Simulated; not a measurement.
## Liquid K2CO3 at 1190 K (108 atoms): cost and accuracy of settings

Aim: see how far forces, energy, pressure and gap of liquid K2CO3 at 1190 K (108 atoms) move when the settings change, and what each change costs. A setting counts as converged where the r.m.s. difference of forces stays under 1 % of the r.m.s. force.

Method: Kohn-Sham DFT, PBE, PAW (set soft_2), plane waves.

Report form: the programs' logs are mostly left out.

## 1. The structure

The cell holds 108 atoms: 18 C, 54 O and 36 K. Its edges and angles: a = 12.955 Å, b = 12.955 Å, c = 12.955 Å, α = 90.0°, β = 90.0°, γ = 90.0°. 36 K+, 18 CO3 2- placed at random, at 1.9 g/cm³; overlaps pushed apart, then 10 ps at 1590 K with harmonic planar carbonate ions with charges +1 on C and -1 on O; Joung-Cheatham ions (J. Phys. Chem. B 112, 9020 (2008)); charges of ions scaled by 0.8. Snapshot after 20 ps at 1190 K and fixed volume. The starting density is a measured one.

Before any run, some limits are plain. The network of bonds at the start is that of the classical potential that made the cell, and needn't be the one that DFT or experiment would give. Sampling is at Γ alone, for a cell whose shortest periodic width is 13 Å.

## 2. Plane-wave single point

The first run fixes the reference, at a cutoff of 420 eV.

The input, input.yaml:

```yaml
crystal:
  lattice:
    - [12.95478, 0.0, 0.0]
    - [0.0, 12.95478, 0.0]
    - [0.0, 0.0, 12.95478]
  atoms:
    - { symbol: C, position: [0.11771, 0.62179, 0.88285] }
    - { symbol: O, position: [0.10329, 0.61632, 0.78582] }
    - { symbol: O, position: [0.18994, 0.58325, 0.92346] }
    - { symbol: O, position: [0.03535, 0.6168, 0.93196] }
    - { symbol: C, position: [0.49804, 0.57182, 0.15168] }
    - { symbol: O, position: [0.4021, 0.59361, 0.12716] }
    - { symbol: O, position: [0.53901, 0.48762, 0.11345] }
    - { symbol: O, position: [0.5455, 0.63756, 0.20298] }
    - { symbol: C, position: [0.72202, 0.99687, 0.99667] }
    - { symbol: O, position: [0.69067, 0.96939, 0.08896] }
    - { symbol: O, position: [0.66998, 0.06339, 0.94082] }
    - { symbol: O, position: [0.80726, 0.97946, 0.96424] }
    - { symbol: C, position: [0.93651, 0.13228, 0.42291] }
    - { symbol: O, position: [0.86641, 0.06092, 0.37935] }
    - { symbol: O, position: [0.95712, 0.12497, 0.52328] }
    - { symbol: O, position: [0.01039, 0.16488, 0.36803] }
    - { symbol: C, position: [0.30309, 0.75888, 0.46617] }
    - { symbol: O, position: [0.36812, 0.69352, 0.41889] }
    - { symbol: O, position: [0.25605, 0.73401, 0.55572] }
    - { symbol: O, position: [0.25705, 0.84494, 0.43139] }
    - { symbol: C, position: [0.44409, 0.22865, 0.25929] }
    - { symbol: O, position: [0.39791, 0.25265, 0.34334] }
    - { symbol: O, position: [0.44389, 0.29573, 0.18573] }
    - { symbol: O, position: [0.50255, 0.15778, 0.2669] }
    - { symbol: C, position: [0.27771, 0.08452, 0.65306] }
    - { symbol: O, position: [0.37236, 0.05862, 0.62632] }
    - { symbol: O, position: [0.20423, 0.06831, 0.59256] }
    - { symbol: O, position: [0.2685, 0.12287, 0.74229] }
    - { symbol: C, position: [0.59965, 0.69429, 0.83777] }
    - { symbol: O, position: [0.69972, 0.68327, 0.82058] }
    - { symbol: O, position: [0.55131, 0.6967, 0.76094] }
    - { symbol: O, position: [0.56806, 0.6733, 0.92886] }
    - { symbol: C, position: [0.25318, 0.89544, 0.06863] }
    - { symbol: O, position: [0.28466, 0.97571, 0.02076] }
    - { symbol: O, position: [0.28806, 0.88431, 0.16194] }
    - { symbol: O, position: [0.17168, 0.83972, 0.04589] }
    - { symbol: C, position: [0.96615, 0.88833, 0.71227] }
    - { symbol: O, position: [0.91718, 0.97476, 0.69914] }
    - { symbol: O, position: [0.97868, 0.87, 0.81298] }
    - { symbol: O, position: [0.97575, 0.83003, 0.63238] }
    - { symbol: C, position: [0.59575, 0.9203, 0.50703] }
    - { symbol: O, position: [0.625, 0.01456, 0.51571] }
    - { symbol: O, position: [0.64662, 0.84, 0.5401] }
    - { symbol: O, position: [0.52698, 0.90705, 0.4464] }
    - { symbol: C, position: [0.87636, 0.78036, 0.25511] }
    - { symbol: O, position: [0.89226, 0.71583, 0.1844] }
    - { symbol: O, position: [0.78905, 0.76174, 0.29711] }
    - { symbol: O, position: [0.93826, 0.83256, 0.29536] }
    - { symbol: C, position: [0.88532, 0.36552, 0.18822] }
    - { symbol: O, position: [0.89608, 0.45892, 0.20339] }
    - { symbol: O, position: [0.82293, 0.34929, 0.1029] }
    - { symbol: O, position: [0.86267, 0.30654, 0.26434] }
    - { symbol: C, position: [0.46535, 0.34111, 0.79761] }
    - { symbol: O, position: [0.39908, 0.39158, 0.75768] }
    - { symbol: O, position: [0.53453, 0.3198, 0.72769] }
    - { symbol: O, position: [0.45288, 0.28043, 0.87783] }
    - { symbol: C, position: [0.89284, 0.39929, 0.70986] }
    - { symbol: O, position: [0.95557, 0.33105, 0.73991] }
    - { symbol: O, position: [0.81561, 0.42451, 0.76595] }
    - { symbol: O, position: [0.90982, 0.44682, 0.62643] }
    - { symbol: C, position: [0.12197, 0.23047, 0.04165] }
    - { symbol: O, position: [0.07341, 0.22255, 0.96094] }
    - { symbol: O, position: [0.15899, 0.31101, 0.06362] }
    - { symbol: O, position: [0.11999, 0.16757, 0.10588] }
    - { symbol: C, position: [0.62974, 0.44267, 0.46439] }
    - { symbol: O, position: [0.63735, 0.53415, 0.44082] }
    - { symbol: O, position: [0.54509, 0.41469, 0.49353] }
    - { symbol: O, position: [0.69557, 0.38736, 0.43192] }
    - { symbol: C, position: [0.16668, 0.52881, 0.36361] }
    - { symbol: O, position: [0.10089, 0.61101, 0.35404] }
    - { symbol: O, position: [0.17285, 0.47181, 0.44706] }
    - { symbol: O, position: [0.20994, 0.5053, 0.27652] }
    - { symbol: K, position: [0.34717, 0.03855, 0.41454] }
    - { symbol: K, position: [0.76234, 0.18696, 0.77823] }
    - { symbol: K, position: [0.72478, 0.58496, 0.09741] }
    - { symbol: K, position: [0.08936, 0.94529, 0.24988] }
    - { symbol: K, position: [0.69022, 0.98477, 0.29413] }
    - { symbol: K, position: [0.31596, 0.43267, 0.07915] }
    [... 24 atom lines left out ...]
    - { symbol: K, position: [0.05275, 0.58377, 0.13244] }
    - { symbol: K, position: [0.62466, 0.38229, 0.25384] }
    - { symbol: K, position: [0.91889, 0.34669, 0.43949] }
    - { symbol: K, position: [0.9011, 0.63359, 0.7653] }
    - { symbol: K, position: [0.83964, 0.58056, 0.36546] }
    - { symbol: K, position: [0.06395, 0.93476, 0.48037] }
kpoints:
  mp_grid: { grid: [1, 1, 1] }
hamiltonian:
  xc: pbe
scf:
  occupations: { method: fixed }
output:
  forces: true
  stress: true
  populations: true
  dos:
    method: { smearing: { sigma: 0.1 } }
    de: 0.1
    projected: { site_lists: { C: [C], K: [K], O: [O] } }
  eigenvalues: true
  write_density: true
  write_potential: true
  volumetric_format: npy
  elf: true
```

Started as:

```console
$ dft run input.yaml --threads 4 --pin off --max-ram 8192MiB --backend cpu --events-out ev --progress --plain --runs-dir out
```

The job ended after 50 s (4 threads of Arm Neoverse V2, shared host; peak memory 2.9 GiB).

The program notes that the exchange-correlation potential is rough where the density is thin.

Numbers from this run:

- free energy: -90546.7550 eV
- free energy per atom: -838.3959 eV/atom
- SCF cycles: 11
- pressure: 3.88 GPa
- r.m.s. force component: 2.456 eV/Å
- longest force: 12.64 eV/Å
- Fermi energy: 3.646 eV
- gap (highest filled to lowest empty level): 1.318 eV
- spilling of the projection: 0.008518

The r.m.s. force component of 2.5 eV/Å and the pressure of 3.9 GPa set the scale for the differences below.

## 3. Charge -1 (smearing 0.025 eV, spin polarised)

One electron is added with the atoms held, which probes the frontier levels; spin is allowed. Besides, the occupations change to fermi-dirac smearing of 0.025 eV.

input.yaml, the sections that differ from step 2:

```yaml
total_charge: -1
scf:
  occupations: { method: fermi_dirac, width: 0.025 }
  lower_state_search: "off"
output:
  forces: true
  stress: true
  populations: true
  dos:
    method: { smearing: { sigma: 0.15 } }
    de: 0.1
    projected: { site_lists: { C: [C], K: [K], O: [O] } }
  eigenvalues: true
  write_density: true
  write_potential: true
  volumetric_format: npy
magnetization:
  spin_polarized: true
# crystal, kpoints, hamiltonian: as in step 2
```

Wall time 2.2 min (4 threads); peak memory 5 GiB; 8.8 min of CPU time.

The program notes that spin was on with no starting moments.

Keys that differ from the reference: magnetization.spin_polarized = true, scf.lower_state_search = "off", scf.occupations.method = "fermi_dirac", scf.occupations.width = 0.025 and total_charge = -1.

Forces differ from the reference by 74 meV/Å r.m.s., 3.0 % of their size. It took 2.2 min and 19 cycles; the reference's time can't be set against it, since the two runs asked for unlike analyses. The charged cell sits on a uniform background, and 2 levels, counted over both spins, are partly filled, with a moment of 0.75 μB; smearing, self-interaction or a start without moments can each leave the charge so.

The run gave:

```
free energy                             : -90541.8008 eV
free energy per atom                    : -838.3500 eV/atom
SCF cycles                              : 19
pressure                                : 3.759 GPa
r.m.s. force component                  : 2.446 eV/Å
longest force                           : 12.6 eV/Å
Fermi energy                            : 5.017 eV
levels partly filled by over 2 per cent : 2
total moment                            : 0.7528 μB
absolute moment                         : 0.7669 μB
spilling of the projection              : 0.008628
```

Length of the force by element and coordination:

```tsv
element	coordination	atoms	mean length of the force (eV/Å)	spread	least	most
C	all	18	4.80	1.85	0.627	8.12
K	all	36	0.620	0.291	0.191	1.29
K	5	6	0.568	0.280	0.191	1.06
K	6	18	0.639	0.324	0.199	1.18
K	7	7	0.540	0.135	0.321	0.716
K	8	3	0.771	0.372	0.423	1.29
K	10	2	0.653	0.0103	0.643	0.663
O	all	54	4.17	3.06	0.338	12.6
O	3	1	9.40	0	9.40	9.40
O	4	7	2.79	1.64	0.870	6.39
O	5	26	4.45	3.11	0.808	12.6
O	6	16	4.17	3.18	0.848	11.7
O	7	4	3.51	2.61	0.338	7.47
```

Löwdin charges by element and coordination (they lack the spilled electrons, 0.058 e an atom on average):

```tsv
element	coordination	atoms	mean charge (e)	spread	least	most
C	all	18	0.646	0.0287	0.586	0.698
K	all	36	0.824	0.027	0.695	0.863
K	5	6	0.802	0.0485	0.695	0.835
K	6	18	0.828	0.0143	0.795	0.849
K	7	7	0.817	0.0161	0.782	0.837
K	8	3	0.843	0.0085	0.833	0.853
K	10	2	0.854	0.0083	0.846	0.863
O	all	54	-0.668	0.043	-0.759	-0.580
O	3	1	-0.596	0	-0.596	-0.596
O	4	7	-0.689	0.0489	-0.742	-0.580
O	5	26	-0.664	0.0375	-0.717	-0.587
O	6	16	-0.670	0.0456	-0.759	-0.597
O	7	4	-0.668	0.0332	-0.705	-0.619
```

States in the cell by windows of 1 eV, zero at the Fermi level; the larger projections on atomic orbitals stand beside the total:

```tsv
from (eV)	to (eV)	total up	total down	O p	K s	C p	O s
-10	-9	15.5	15.5	17.2	0.9	0.7	8.8
-9	-8	27.8	27.6	34.2	0.6	13.4	5.7
-8	-7	26.3	26.5	34.1	0.5	10.2	6.7
-7	-6	0.0	0.0	0.0	0.0	0.0	0.0
-6	-5	0.9	0.9	1.7	0.0	0.0	0.0
-5	-4	33.0	32.9	62.8	1.4	0.1	0.1
-4	-3	37.7	37.8	72.7	0.8	0.2	0.1
-3	-2	11.6	11.6	22.5	0.1	0.0	0.0
-2	-1	6.9	6.9	13.5	0.1	0.0	0.0
-1	0	0.6	0.3	0.0	0.7	0.0	0.1
0	1	3.0	3.2	0.6	4.0	0.4	0.4
1	2	11.6	11.8	2.9	12.8	2.3	0.8
2	3	17.5	17.5	4.5	13.2	4.3	0.7
3	4	33.4	33.3	5.4	11.7	5.6	0.8
```

Between -26 and -10 eV lie 329 more states.

The stored curve holds about 649 of the 721 electrons; the rest, give or take the few that broadening carries across the Fermi level, lie in deeper levels below its range.

The levels nearest the highest filled one (over half full), pooled over k-points and spins:

```tsv
level less the highest filled one (eV)	occupation
-1.69	1
-1.59	1
-1.59	1
-1.49	1
-1.49	1
0	0.876
0.0979	0.124
0.544	0
0.690	0
0.945	0
0.952	0
1.00	0
```

Spin density in the ab plane at fractional z = 0.264, with atoms of C and O and K within 0.2 Å of it.

Ten even steps from '0' (-0.25 × 1e-3 e/Å³) to '9' (3.95 × 1e-3 e/Å³), each cell a mean:
```
0012100111100011111111101110000011111
0011000110000001111111110000000000000
0000000000000001111111111100000000000
0000000000000001111221111100000000110
0000000000000001111111111000000000000
0000000000000001111111110000110000000
0000000000000000000000000000000000000
0000000000000000000000000000000000000
0000000000000000000010000000000000000
0000000000000000000000000001110000000
0000000000000000111100000111111100000
0000000010000000011111111111111110000
0000000000000000011111101111111110000
0000000000000000001110000011111100000
1110000000000000001100012001110000001
1110000000000000000000011001110000001
0000001000000000000110001111110095000
0000010000000000000011111111110153000
0000000011111111000001111111110000000
0000000111111111001210111111110000000
0000001111111111014510011111110000000
0000111111111110001100011111110000000
1100111111111111000000000111110000011
1000001111111111111111001100000001111
```
Columns run along a (13.0 Å), rows up along b (13.0 Å). Atoms in or near the plane, at fractional coordinates: C at (0.44, 0.23), O at (0.50, 0.16), C at (0.88, 0.78), O at (0.86, 0.31), O at (0.21, 0.51), K at (0.09, 0.95), K at (0.16, 0.30), K at (0.62, 0.38).

Electrostatic potential energy in the ab plane at fractional z = 0.264, with atoms of C and O and K within 0.2 Å of it. With pseudopotentials it is smooth inside the atoms' cores, unlike the true potential.

Values in eV, 13 rows by 16 columns, each cell a mean:
```
-12 -38 -16   5   7   8   7   6   6   3 -16 -24   0   6   7   5
  1 -12  -1   6   8   8   7   6   5   4   3   4   6   6  -1  -4
  8   6   6   6   5   5   6   5   4   4   6   8  -7 -21 -34 -10
  8   8   7   0 -21  -9   5   6   4   4   6   8  -5  -7  -8   7
  8   8   8   3  -9  -2   5   6   5   6   7   7   7   6   7   8
  7   8   6  -3   5   4   2   4   6   7   7   5   4   4   6   7
  7   7  -1 -31  -1  -2 -15  -2   4   3   3   4   5   6   6   8
  7   5   5   5   6   3  -1   3   2 -21 -27  -1   6   6   5   7
  6  -3 -25 -11   5   7   7   6   3 -17 -22   1   7 -16 -13   7
  7  -4 -28 -13   5   7 -10 -23   2   4   3   5   7  -8  -5   8
  8   6   4   4   6   6  -7 -31 -22   6   5   4   5   6   7   8
  8   7   6   6   6   6   7  -2  -7   6   4   2   3   3   5   7
  2  -4   1   5   6   6   7   7   7   4 -11 -18   0   4   6   6
```
Columns run along a (13.0 Å; values clipped at the 3rd and 97th percentile), rows up along b (13.0 Å). Atoms in or near the plane, at fractional coordinates: C at (0.44, 0.23), O at (0.50, 0.16), C at (0.88, 0.78), O at (0.86, 0.31), O at (0.21, 0.51), K at (0.09, 0.95), K at (0.16, 0.30), K at (0.62, 0.38).

## 4. Functional r2SCAN (500 eV)

The meta-GGA r2SCAN uses the kinetic energy density as well as the density and its gradient. Besides, the cutoff goes from 420 to 500 eV.

This step: Kohn-Sham DFT, r2SCAN, PAW (set soft_2), plane waves.

input.yaml, the sections that differ from step 3:

```yaml
hamiltonian:
  xc: r2scan
scf:
  occupations: { method: fixed }
output:
  forces: true
  stress: true
  populations: intrinsic
  dos:
    method: { smearing: { sigma: 0.08 } }
    de: 0.1
    projected: { site_lists: { C: [C], K: [K], O: [O] } }
  eigenvalues: true
# crystal, kpoints: as in step 3
# total_charge: removed
# magnetization: removed
```

Wall time 1.8 min (4 threads); peak memory 5.8 GiB.

Forces differ from the reference by 233 meV/Å r.m.s., 9.5 % of their size; the pressure by -1.9 GPa and the gap by +0.52 eV. It took 1.8 min and 11 cycles; the reference's time can't be set against it, since the two runs asked for unlike analyses.

## 5. R2SCAN+rVV10 (500 eV)

The model changes to r2SCAN+rVV10: the semilocal functional is swapped along with the treatment of dispersion, so the differences belong to both. Besides, the cutoff goes from 420 to 500 eV.

This step: Kohn-Sham DFT, r2SCAN+rVV10, PAW (set soft_2), plane waves.

input.yaml, the sections that differ from step 4:

```yaml
hamiltonian:
  xc: r2scan
  dispersion: rvv10
output:
  forces: true
  stress: true
  populations: true
  dos:
    method: { smearing: { sigma: 0.15 } }
    de: 0.1
    projected: { site_lists: { C: [C], K: [K], O: [O] } }
  eigenvalues: true
# crystal, kpoints, scf: as in step 4
```

Wall time 4 min (4 threads); peak memory 7.4 GiB; 16 min of CPU time.

The program notes that it cut back its work space to fit the memory limit.

Keys that differ from the reference: hamiltonian.dispersion = "rvv10" and hamiltonian.xc = "r2scan".

Forces differ from the reference by 217 meV/Å r.m.s., 8.8 % of their size; the pressure by -2.4 GPa and the gap by +0.37 eV. It took 4 min and 11 cycles; the reference's time can't be set against it, since the two runs asked for unlike analyses.

## 6. Functional r2SCAN (500 eV)

This step: Kohn-Sham DFT, r2SCAN, PAW (set soft_2), plane waves.

input.yaml, as its differences from that of step 5:

```diff
@@ -11,3 +11,2 @@
   xc: r2scan
-  dispersion: rvv10
 scf:
@@ -19,3 +18,3 @@
   dos:
-    method: { smearing: { sigma: 0.15 } }
+    method: { smearing: { sigma: 0.1 } }
     de: 0.1
```

It took 98 s on 4 threads; peak memory 5.8 GiB; 6.4 min of CPU time.

Forces differ from the reference by 233 meV/Å r.m.s., 9.5 % of their size; the pressure by -1.9 GPa and the gap by +0.52 eV. It took 98 s and 11 cycles; the reference's time can't be set against it, since the two runs asked for unlike analyses.

## 7. With basis.xc_grid = 3 and scf.convergence.dr2_threshold = 1e-08

Changed here: basis.xc_grid = 3 and scf.convergence.dr2_threshold = 1e-08.

This step: Kohn-Sham DFT, PBE, PAW (set soft_2), plane waves.

input.yaml, the sections that differ from step 6:

```yaml
hamiltonian:
  xc: pbe
scf:
  occupations: { method: fixed }
  convergence: { dr2_threshold: 1.0e-08 }
output:
  forces: true
  stress: true
  populations: true
  dos:
    method: { smearing: { sigma: 0.08 } }
    de: 0.1
    projected: { site_lists: { C: [C], K: [K], O: [O] } }
  eigenvalues: true
basis:
  xc_grid: 3
# crystal, kpoints: as in step 6
```

It took 47 s on 4 threads; peak memory 3.3 GiB.

Forces differ from the reference by 0.008 meV/Å r.m.s., 3.0e-4 % of their size, well within a tolerance of 1 %.

## 8. The ladder side by side

Differences are against the plane-wave reference (Kohn-Sham DFT, PBE, PAW (set soft_2), plane waves), whose r.m.s. force component is 2.46 eV/Å. Energies are set beside the reference only for runs with its functional, potentials and electron count. Times are for 4 threads of Arm Neoverse V2, shared host. The reference's time includes ELF and grids, which some other runs skip.

```tsv
run	Δ force, r.m.s. (meV/Å)	share of r.m.s. force (%)	Δ energy (meV/atom)	Δ pressure (GPa)	Δ gap (eV)	cycles	time	host memory (GiB)
reference	-	-	-	-	-	11	50 s	2.9
charge -1 (smearing 0.025 eV, spin polarised)	74.2	3.02	-	-	-	19	2.2 min	5.0
functional r2SCAN (500 eV)	233	9.48	-	-1.91	0.524	11	1.8 min	5.8
r2SCAN+rVV10 (500 eV)	217	8.83	-	-2.39	0.374	11	4 min	7.4
functional r2SCAN (500 eV)	233	9.48	-	-1.91	0.524	11	98 s	5.8
basis.xc_grid = 3 and scf.convergence.dr2_threshold = 1e-08	0.008	3.0e-4	-0.0058	0	-1.0e-4	12	47 s	3.3
```

(Continued in part 2 of 2.)

[Logs are printed without paths, hosts, clocks, repeated set-up lines and the standing remarks that a program may print on its own settings, such as how far it seeks lower states.]

[Hosts, paths, dates, database ids (printed as entryN), source tags and the programs' standing remarks are cut or masked in the printed files.]
